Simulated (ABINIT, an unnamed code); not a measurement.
# BAs (P6_3mc): one start, several treatments of the self-energy, part 2 of 2

Wanted: the gap of BAs (P6_3mc) under several approximations, with cost.

ABINIT 10.8.3; LDA and many-body steps on it, plane waves. Known limits of the many-body steps: not at the basis limit; no spin-orbit coupling; coarse k mesh.

So far. Step 4 (G0W0, Godby-Needs plasmon pole): The gap on the mesh goes from 1.38 eV to 1.82 eV, a correction of +0.44 eV. Step 5 (G0W0, von der Linden-Horsch plasmon pole): Against G0W0 in ABINIT (3×3×2 mesh, 94 bands, screening to 141.5 eV, Godby-Needs plasmon pole), the gap moves by +0.008 eV.

## 6. G0W0, Hybertsen-Louie plasmon pole

Level of this step: G0W0 on LDA, plane waves, norm-conserving pseudopotentials (ABINIT).

The input, run.abi:

```
acell 3*1.0 Angstrom
rprim 
  3.390934005812 -0.000000000003 0.000000000000
  -1.695467002904 2.936634991591 0.000000000000
  0.000000000000 0.000000000000 5.609546000000
ntypat 2
znucl 5 33
natom 4
typat 1 1 2 2
xred 
  0.333333333333 0.666666666667 0.374676000000
  0.666666666667 0.333333333333 0.874676000000
  0.333333333333 0.666666666667 0.000323000000
  0.666666666667 0.333333333333 0.500323000000
pp_dirpath "pseudos"
pseudos "B.upf, As.upf"
ecut 44
ngkpt 3 3 2
nshiftk 1
shiftk 0 0 0
kptopt 1
chksymbreak 0
istwfk *1
occopt 1
irdwfk 1
optdriver 4
nband 94
gwcalctyp 0
ecutsigx 44
symsigma 1
nkptgw 2
kptgw 
  0.0000000000 0.0000000000 0.0000000000
  0.3333333333 0.3333333333 0.0000000000
bdgw 
  25 29
  24 29
ecuteps 5.2
irdscr 1
ppmodel 2
indata_prefix "in"
outdata_prefix "out"
tmpdata_prefix "tmp"
```

Started as:

```console
> OMP_NUM_THREADS=1 mpirun -n 4 abinit run.abi > log
```

Numbers of over 12 decimals in the logs are rounded to 6 here.

The program printed:

```text
.Version 10.8.3 of ABINIT. v10.8.2 released Aug 2026.

 Symmetries : space group P6_3 m c (#186); Bravais hP (primitive hexag.)
[... echo of the input left out ...]
== DATASET  1 ==================================================================
-   mpi_nproc: 4, omp_nthreads: 1 (-1 if OMP is not activated)

--- !DatasetInfo
iteration_state: {dtset: 1, }
dimensions: {natom: 4, nkpt: 6, mband: 94, nsppol: 1, nspinor: 1, nspden: 1, mpw: 5275, }
cutoff_energies: {ecut:  44.0, pawecutdg:  -1.0, }
[...]
Band     E0 <VxcDFT>   SigX SigC(E0)      Z dSigC/dE  Sig(E)    E-E0       E
[...]
28  13.592 -13.579  -6.965  -5.625   0.868  -0.152 -12.720   0.859  14.451
       29  13.592 -13.579  -6.965  -5.625   0.868  -0.152 -12.720   0.859  14.451

== END DATASET(S) ==============================================================
================================================================================

 -outvars: echo values of variables after computation  --------
           etotal      0.0000000000E+00
            nband          94
             nkpt           6
          spgroup         186
 [... the other variables as echoed above ...]

 Calculation completed.
```

Numbers from this step:

```
G0W0 gap on the points computed              : 1.806 eV
starting gap on the mesh                     : 1.377 eV
k of the valence top                         : 0, 0, 0
k of the conduction bottom                   : 0.3333, 0.3333, 0
least direct G0W0 gap on the computed points : 2.721 eV
```

Against G0W0 in ABINIT (3×3×2 mesh, 94 bands, screening to 141.5 eV, Godby-Needs plasmon pole), the gap moves by −0.016 eV.

## 7. One-shot Hartree-Fock

This step: one-shot Hartree-Fock on LDA, plane waves, norm-conserving pseudopotentials.

run.abi, as its differences from that of step 6:

```diff
@@ -26,4 +26,4 @@
 optdriver 4
-nband 94
-gwcalctyp 0
+nband 30
+gwcalctyp 5
 ecutsigx 44
@@ -37,5 +37,4 @@
   24 29
-ecuteps 5.2
-irdscr 1
-ppmodel 2
+ixc_sigma 40
+fftgw 31
 indata_prefix "in"
```

The program printed:

```text
.Version 10.8.3 of ABINIT. v10.8.2 released Aug 2026.

 Symmetries : space group P6_3 m c (#186); Bravais hP (primitive hexag.)
[... echo of the input left out ...]
== DATASET  1 ==================================================================
-   mpi_nproc: 4, omp_nthreads: 1 (-1 if OMP is not activated)

--- !DatasetInfo
iteration_state: {dtset: 1, }
dimensions: {natom: 4, nkpt: 6, mband: 30, nsppol: 1, nspinor: 1, nspden: 1, mpw: 5275, }
cutoff_energies: {ecut:  44.0, pawecutdg:  -1.0, }
[...]
Band     E0 <VxcDFT>   SigX SigC(E0)      Z dSigC/dE  Sig(E)    E-E0       E
[...]
28  13.592 -13.579  -6.965   0.000   1.000   0.000  -6.965   6.614  20.206
       29  13.592 -13.579  -6.965   0.000   1.000   0.000  -6.965   6.614  20.206

== END DATASET(S) ==============================================================
================================================================================

 -outvars: echo values of variables after computation  --------
           etotal      0.0000000000E+00
            nband          30
             nkpt           6
          spgroup         186
 [... the other variables as echoed above ...]

 Calculation completed.
```

This step gave:

| Item | Value |
| --- | --- |
| quasiparticle gap on the points computed | 7.301 eV |
| starting gap on the mesh | 1.377 eV |
| k of the valence top | 0, 0, 0 |
| k of the conduction bottom | 0.3333, 0.3333, 0 |
| least direct quasiparticle gap on the computed points | 8.776 eV |

Against G0W0 in ABINIT (3×3×2 mesh, 94 bands, screening to 141.5 eV, Godby-Needs plasmon pole), the gap moves by +5.479 eV.

## 8. Side by side

```tsv
run	mesh	bands	screening cutoff (eV)	DFT gap (eV)	gap on the mesh (eV)	direct (eV)	ε∞ used
G0W0, Godby-Needs plasmon pole	3×3×2	94	141.5	1.377	1.822	2.708	14.07
G0W0, von der Linden-Horsch plasmon pole	3×3×2	94	141.5	1.377	1.830	2.840	14.07
G0W0, Hybertsen-Louie plasmon pole	3×3×2	94	141.5	1.377	1.806	2.721	14.07
one-shot Hartree-Fock	3×3×2	-	-	1.377	7.301	8.776	-
```

## 9. Outcome

* G0W0, Godby-Needs plasmon pole: 1.822 eV
* G0W0, von der Linden-Horsch plasmon pole: 1.830 eV
* G0W0, Hybertsen-Louie plasmon pole: 1.806 eV
* one-shot Hartree-Fock: 7.301 eV
* known limits: not at the basis limit; no spin-orbit coupling; coarse k mesh

**Reading.** G0W0, von der Linden-Horsch plasmon pole: +0.008 eV against G0W0, Godby-Needs plasmon pole. G0W0, Hybertsen-Louie plasmon pole: −0.016 eV against G0W0, Godby-Needs plasmon pole. One-shot Hartree-Fock: +5.479 eV against G0W0, Godby-Needs plasmon pole. Bare exchange alone opens the gap to 7.30 eV; against G0W0, correlation takes back 5.48 eV. Bands and cutoff are finite, so the gap is not at the basis limit. The miss can reach some tenths of an eV and take either sign; the mesh is an error of its own. In the G0W0 runs levels were corrected at 2 k points alone, so a gap called «on the mesh» is the least over those, and an edge elsewhere would be missed. A denser mesh or path gives a starting gap of 1.10 eV: the GW mesh misses a band edge, so its gaps are not the fundamental one. The 3×3×2 mesh is coarse for this cell, which bears on the long-range parts of exchange and screening. The many-body steps are scalar-relativistic: spin-orbit coupling is not in them.

[Paths, hosts, dates, memory and timing lines, banners, echoed tables and standing remarks are left out of the program output.]

[Logs are printed without paths, hosts, clocks, repeated set-up lines and the standing remarks that a program may print on its own settings, such as how far it seeks lower states.]

[Runs of the session that timed out or met a known fault of the program may be left out.]

[Hosts, paths, dates, database ids (printed as entryN), source tags and the programs' standing remarks are cut or masked in the printed files.]

[G0W0 gaps are taken among the corrected bands and points alone; a level outside them can change the order at an edge.]

[Where the unnamed code stands beside ABINIT at settings called matched, ABINIT's density can come from a denser mesh and the files from another edition; pairs whose starting gaps differed by over 0.03 eV were left out, so agreement reads better than it is.]
